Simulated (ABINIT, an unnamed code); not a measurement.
## NaHO (Cmcm): G0W0 on several meshes in ABINIT

Aim: the GW shift of NaHO (Cmcm) against the k mesh.

Program: ABINIT 10.8.3. Level of theory: LDA and many-body steps on it, plane waves. Results are calculated unless marked as measured.

### Step 1. The starting structure

It takes space group Cmcm (No. 63, orthorhombic). The conventional cell has a = 3.369 Å, b = 10.903 Å, c = 3.353 Å, α = 90.00°, β = 90.00°, γ = 90.00°. Nearest to Na lie 5 O at 2.28 to 2.40 Å. Nearest to H lie 1 O at 0.97 Å. Nearest to O lie 1 H at 0.97 Å and 5 Na at 2.28 to 2.40 Å. Farther neighbours and most contacts between anions are not listed.

The cell and positions are those that the Materials Project relaxed with its own functionals (PBE, PBE+U or r2SCAN), kept fixed.

### Step 2. Empty states on the mesh, 4×4×4 mesh, 207 bands

This step: ABINIT 10.8.3; DFT, LDA, plane waves, norm-conserving pseudopotentials.

The sums over transitions need many empty states on a uniform mesh; this step solves for them.

run.abi reads:

```
acell 3*1.0 Angstrom
rprim 
  1.684293693600 -5.451258420600 0.000000000000
  1.684293693600 5.451258420600 0.000000000000
  0.000000000000 0.000000000000 3.353144600000
ntypat 3
znucl 11 1 8
natom 6
typat 1 1 2 2 3 3
xred 
  0.339311000000 0.660689000000 0.250000000000
  0.660689000000 0.339311000000 0.750000000000
  0.041956340000 0.958043660000 0.250000000000
  0.958043660000 0.041956340000 0.750000000000
  0.869525650000 0.130474350000 0.750000000000
  0.130474350000 0.869525650000 0.250000000000
pp_dirpath "pseudos"
pseudos "Na.upf, H.upf, O.upf"
ecut 38
ngkpt 4 4 4
nshiftk 1
shiftk 0 0 0
kptopt 1
chksymbreak 0
irdden 1
istwfk *1
nband 207
prtvol 0
optdriver 6
gwr_task "HDIAGO"
paral_kgb 0
occopt 1
indata_prefix "in"
outdata_prefix "out"
tmpdata_prefix "tmp"
```

The run is started by

```
$ OMP_NUM_THREADS=1 mpirun -n 8 abinit run.abi > log
```

Numbers of over 12 decimals in the logs are rounded to 6 here.

The log of the run:

```text
.Version 10.8.3 of ABINIT. v10.8.2 released Aug 2026.

 Symmetries : space group Cm c m (# 63); Bravais oC (1-face-center ortho.)
[... echo of the input left out ...]
== DATASET  1 ==================================================================
-   mpi_nproc: 8, omp_nthreads: 1 (-1 if OMP is not activated)

--- !DatasetInfo
iteration_state: {dtset: 1, }
dimensions: {natom: 6, nkpt: 21, mband: 207, nsppol: 1, nspinor: 1, nspden: 1, mpw: 4672, }
cutoff_energies: {ecut:  38.0, pawecutdg:  -1.0, }
[...]
Direct band gap semiconductor
 Fundamental gap:     2.901 (eV)
   VBM:    -0.368 (eV) at k: [ 0.0000E+00,  0.0000E+00,  0.0000E+00]
   CBM:     2.532 (eV) at k: [ 0.0000E+00,  0.0000E+00,  0.0000E+00]
 Direct gap:         2.901 (eV) at k: [ 0.0000E+00,  0.0000E+00,  0.0000E+00]

== END DATASET(S) ==============================================================
================================================================================

 -outvars: echo values of variables after computation  --------
           etotal      0.0000000000E+00
            nband         207
             nkpt          21
          spgroup          63
 [... the other variables as echoed above ...]

 Calculation completed.
```

Elapsed: 85 s, on 8 MPI ranks of AMD EPYC 9R45, shared host; peak memory 9.8 GiB; 11 min of CPU time.

This step gave:

- gap: 2.901 eV
- k of the valence top: 0, 0, 0
- k of the conduction bottom: 0, 0, 0
- least direct gap: 2.901 eV
- k points computed: 21
- lowest point of the top converged band, above the valence top: 111.7697 eV

On this mesh the gap is 2.901 eV.

The density comes from a self-consistent run that is not shown.

### Step 3. Screening, 4×4×4 mesh, 90 bands, screening to 141.5 eV

The RPA dielectric matrix is built and inverted for each q.

This step: RPA screening on LDA, plane waves, norm-conserving pseudopotentials.

run.abi, as its differences from that of step 2:

```diff
@@ -24,10 +24,11 @@
 chksymbreak 0
-irdden 1
 istwfk *1
-nband 207
-prtvol 0
-optdriver 6
-gwr_task "HDIAGO"
-paral_kgb 0
 occopt 1
+irdwfk 1
+optdriver 3
+nband 90
+ecuteps 5.2
+inclvkb 2
+awtr 1
+symchi 1
 indata_prefix "in"
@@ -35 +36,2 @@
 tmpdata_prefix "tmp"
+fftgw 31
```

The log of the run:

```text
.Version 10.8.3 of ABINIT. v10.8.2 released Aug 2026.

 Symmetries : space group Cm c m (# 63); Bravais oC (1-face-center ortho.)
[... echo of the input left out ...]
== DATASET  1 ==================================================================
-   mpi_nproc: 8, omp_nthreads: 1 (-1 if OMP is not activated)

--- !DatasetInfo
iteration_state: {dtset: 1, }
dimensions: {natom: 6, nkpt: 21, mband: 90, nsppol: 1, nspinor: 1, nspden: 1, mpw: 4672, }
cutoff_energies: {ecut:  38.0, pawecutdg:  -1.0, }
electrons: {nelect:   3.20000000E+01, charge:   0.00000000E+00, occopt:   1.00000000E+00, tsmear:   1.00000000E-02, }

 SCREENING: Calculation of the susceptibility and dielectric matrices

 Based on a program developped by R.W. Godby, V. Olevano, G. Onida, and L. Reining.
 Incorporated in ABINIT by V. Olevano, G.-M. Rignanese, and M. Torrent.
.Using double precision arithmetic ; gwpc =  8

[... cell and pseudopotentials left out ...]
--------------------------------------------------------------------------------

 ==== K-mesh for the wavefunctions ====
 Number of points in the irreducible wedge :    21
[... list of points left out ...]
 Together with  8 symmetry operations and time-reversal symmetry
 yields    64 points in the full Brillouin Zone.

 ==== Q-mesh for the screening function ====
 Number of points in the irreducible wedge :    21
[... list of points left out ...]
 Together with  8 symmetry operations and time-reversal symmetry
 yields    64 points in the full Brillouin Zone.

 setmesh: FFT mesh size selected  =    36x   36x   36
          total number of points  =        46656

 vcoul_init : cutoff-mode = AUXILIARY_FUNCTION
 q-points for optical limit:   1
     1)      0.000010    0.000020    0.000030

- screening: taking advantage of time-reversal symmetry
- Maximum band index for partially occupied states nbvw = 16
- Remaining bands to be divided among processors   nbcw = 74
- Number of bands treated by each node ~9

 Number of electrons calculated from density =   32.0000; Expected =   32.0000
 average of density, n =  0.077012
 r_s =    1.4581
 omega_plasma =   26.7691 [eV]

 calculating chi0 at frequencies [eV] :
  1    0.000000E+00    0.000000E+00
  2    0.000000E+00    2.676911E+01

--------------------------------------------------------------------------------
  q-point number  1        q = ( 0.000000, 0.000000, 0.000000) [r.l.u.]
--------------------------------------------------------------------------------
[... chi0 elements left out ...]
 For q-point:  0.000010 0.000020 0.000030
  dielectric constant =   2.4495
  dielectric constant without local fields =   2.6193

  Average fulfillment of the sum rule on Im[epsilon] for q-point    1 :     47.31  [%]
[... wings left out ...]
  q-point number  2        q = ( 0.250000, 0.000000, 0.000000) [r.l.u.]
--------------------------------------------------------------------------------
[... chi0 elements left out ...]
  Average fulfillment of the sum rule on Im[epsilon] for q-point    2 :     55.35  [%]

 [... 19 further q-points ...]
```

Wall time 44 s (8 MPI ranks); peak memory 4.1 GiB.

Numbers from this step:

```yaml
eps_infinity_with_local_fields_on_this_mesh_along_the_program_s_q_direction: 2.450
the_same_without_local_fields: 2.619
plasma_frequency: 26.77 eV
plane_waves_in_the_screening_matrix: 243
```

Local fields lower ε∞ by 6 %. On a Γ-centred mesh this coarse the value itself is usually too large, while a short band sum pulls it down.

### Step 4. 4×4×4

The self-energy is evaluated for the states that the input lists, and the levels follow from it, in one-shot runs by the linearised quasiparticle equation.

This step: G0W0 on LDA, plane waves, norm-conserving pseudopotentials.

run.abi, as its differences from that of step 3:

```diff
@@ -27,8 +27,15 @@
 irdwfk 1
-optdriver 3
+optdriver 4
 nband 90
+gwcalctyp 0
+ecutsigx 38
+symsigma 1
+nkptgw 1
+kptgw 
+  0.0000000000 0.0000000000 0.0000000000
+bdgw 
+  15 18
 ecuteps 5.2
-inclvkb 2
-awtr 1
-symchi 1
+irdscr 1
+ppmodel 1
 indata_prefix "in"
```

The log of the run:

```text
.Version 10.8.3 of ABINIT. v10.8.2 released Aug 2026.

 Symmetries : space group Cm c m (# 63); Bravais oC (1-face-center ortho.)
[... echo of the input left out ...]
== DATASET  1 ==================================================================
-   mpi_nproc: 8, omp_nthreads: 1 (-1 if OMP is not activated)

--- !DatasetInfo
iteration_state: {dtset: 1, }
dimensions: {natom: 6, nkpt: 21, mband: 90, nsppol: 1, nspinor: 1, nspden: 1, mpw: 4672, }
cutoff_energies: {ecut:  38.0, pawecutdg:  -1.0, }
electrons: {nelect:   3.20000000E+01, charge:   0.00000000E+00, occopt:   1.00000000E+00, tsmear:   1.00000000E-02, }

 SIGMA: Calculation of the GW corrections

 Based on a program developped by R.W. Godby, V. Olevano, G. Onida, and L. Reining.
 Incorporated in ABINIT by V. Olevano, G.-M. Rignanese, and M. Torrent.
.Using double precision arithmetic ; gwpc =  8

[... cell and pseudopotentials left out ...]
--------------------------------------------------------------------------------

 ==== K-mesh for the wavefunctions ====
 Number of points in the irreducible wedge :    21
[... list of points left out ...]
 Together with  8 symmetry operations and time-reversal symmetry
 yields    64 points in the full Brillouin Zone.

 ==== Q-mesh for screening function ====
 Number of points in the irreducible wedge :    21
[... list of points left out ...]
 Together with  8 symmetry operations and time-reversal symmetry
 yields    64 points in the full Brillouin Zone.

 vcoul_init : cutoff-mode = AUXILIARY_FUNCTION
 q-points for optical limit:   1
     1)      0.000010    0.000020    0.000030
 setmesh: FFT mesh size selected  =    36x   36x   36
          total number of points  =        46656

 Number of electrons calculated from density =   32.0000; Expected =   32.0000
 average of density, n =  0.077012
 r_s =    1.4581
 omega_plasma =   26.7691 [eV]

 === KS Band Gaps ===
  >>>> For spin  1
   Minimum direct gap =   2.9007 [eV], located at k-point      :   0.0000  0.0000  0.0000
   Fundamental gap    =   2.9007 [eV], Top of valence bands at :   0.0000  0.0000  0.0000
                                       Bottom of conduction at :   0.0000  0.0000  0.0000
 SIGMA fundamental parameters:
 PLASMON POLE MODEL  1
 number of plane-waves for SigmaX                 4649
 number of plane-waves for SigmaC and W            243
 number of plane-waves for wavefunctions          4649
 number of bands                                    90
 number of independent spin polarizations            1
 number of spinorial components                      1
 number of k-points in IBZ                          21
 number of q-points in IBZ                          21
 number of symmetry operations                       8
 number of k-points in BZ                           64
 number of q-points in BZ                           64
 number of frequencies for dSigma/dE                 9
 frequency step for dSigma/dE [eV]                0.25
 number of omega for Sigma on real axis              0
 max omega for Sigma on real axis  [eV]           0.00
 zcut for avoiding poles [eV]                     0.10

 EPSILON^-1 parameters (SCR file):
 dimension of the eps^-1 matrix on file            243
 dimension of the eps^-1 matrix used               243
 number of plane-waves for wavefunctions          4649
 number of bands                                    90
 number of q-points in IBZ                          21
 number of frequencies                               2
 number of real frequencies                          1
 number of imag frequencies                          1

 matrix elements of self-energy operator (all in [eV])

 Perturbative Calculation

--- !SelfEnergy_ee
iteration_state: {dtset: 1, }
kpoint     : [   0.000,    0.000,    0.000, ]
spin       : 1
KS_gap     :    2.901
QP_gap     :    5.848
Delta_QP_KS:    2.947
data: !SigmaeeData |
     Band     E0 <VxcDFT>   SigX SigC(E0)      Z dSigC/dE  Sig(E)    E-E0       E
       15  -0.572 -18.965 -25.232   4.320   0.789  -0.267 -20.502  -1.537  -2.109
       16  -0.368 -19.236 -25.341   4.272   0.789  -0.267 -20.683  -1.447  -1.815
       17   2.532 -10.210  -5.699  -2.775   0.864  -0.157  -8.710   1.500   4.032
       18   8.191  -9.728  -4.407  -3.199   0.868  -0.152  -7.885   1.842  10.034

== END DATASET(S) ==============================================================
================================================================================

 -outvars: echo values of variables after computation  --------
           etotal      0.0000000000E+00
            nband          90
             nkpt          21
          spgroup          63
 [... the other variables as echoed above ...]

 Calculation completed.
```

Run time: 4.2 s. Hardware: 8 MPI ranks; peak memory 2.2 GiB; 32 s of CPU time.

This step gave:

```yaml
g0w0_gap_on_the_points_computed: 5.847 eV
starting_gap_on_the_mesh: 2.901 eV
k_of_the_valence_top: 0, 0, 0
k_of_the_conduction_bottom: 0, 0, 0
z_at_the_valence_top: 0.789
z_at_the_conduction_bottom: 0.864
least_direct_g0w0_gap_on_the_computed_points: 5.847 eV
```

The gap on the mesh goes from 2.90 eV to 5.85 eV, a correction of +2.95 eV.

### Step 5. Empty states on the mesh, 6×6×6 mesh, 98 bands

This step: DFT, LDA, plane waves, norm-conserving pseudopotentials.

run.abi, as its differences from that of step 4:

```diff
@@ -19,3 +19,3 @@
 ecut 38
-ngkpt 4 4 4
+ngkpt 6 6 6
 nshiftk 1
@@ -24,18 +24,10 @@
 chksymbreak 0
+iscf -2
+irdden 1
 istwfk *1
-occopt 1
-irdwfk 1
-optdriver 4
-nband 90
-gwcalctyp 0
-ecutsigx 38
-symsigma 1
-nkptgw 1
-kptgw 
-  0.0000000000 0.0000000000 0.0000000000
-bdgw 
-  15 18
-ecuteps 5.2
-irdscr 1
-ppmodel 1
+nband 98
+nbdbuf 8
+tolwfr 1e-09
+nstep 60
+prtvol 0
 indata_prefix "in"
@@ -43,2 +35 @@
 tmpdata_prefix "tmp"
-fftgw 31
```

The log of the run:

```text
.Version 10.8.3 of ABINIT. v10.8.2 released Aug 2026.

 Symmetries : space group Cm c m (# 63); Bravais oC (1-face-center ortho.)
[... echo of the input left out ...]
== DATASET  1 ==================================================================
-   mpi_nproc: 8, omp_nthreads: 1 (-1 if OMP is not activated)

--- !DatasetInfo
iteration_state: {dtset: 1, }
dimensions: {natom: 6, nkpt: 52, mband: 98, nsppol: 1, nspinor: 1, nspden: 1, mpw: 4672, }
cutoff_energies: {ecut:  38.0, pawecutdg:  -1.0, }
[...]
2.13464    2.14946    2.16281    2.16811    2.20721    2.20757    2.23406    2.26247
   2.27193    2.31428    2.31630    2.32255    2.33267    2.33400    2.35820    2.37951
   2.38496    2.39512
 prteigrs : prtvol=0 or 1, do not print more k-points.

== END DATASET(S) ==============================================================
================================================================================

 -outvars: echo values of variables after computation  --------
            nband          98
             nkpt          52
          spgroup          63
 [... the other variables as echoed above ...]

 Calculation completed.
```

Wall time 47 s (8 MPI ranks); peak memory 1 GiB; 6.2 min of CPU time.

This step gave:

* gap: 2.901 eV
* k of the valence top: 0, 0, 0
* k of the conduction bottom: 0, 0, 0
* least direct gap: 2.901 eV
* k points computed: 52
* lowest point of the top converged band, above the valence top: 60.3412 eV

On this mesh the gap is 2.901 eV.

(Part 1 of 2 ends here.)

[Paths, hosts, dates, memory and timing lines, banners, echoed tables and standing remarks are left out of the program output.]

[Logs are printed without paths, hosts, clocks, repeated set-up lines and the standing remarks that a program may print on its own settings, such as how far it seeks lower states.]

[Runs of the session that timed out or met a known fault of the program may be left out.]

[Hosts, paths, dates, database ids (printed as entryN), source tags and the programs' standing remarks are cut or masked in the printed files.]

[G0W0 gaps are taken among the corrected bands and points alone; a level outside them can change the order at an edge.]

[Where the unnamed code stands beside ABINIT at settings called matched, ABINIT's density can come from a denser mesh and the files from another edition; pairs whose starting gaps differed by over 0.03 eV were left out, so agreement reads better than it is.]
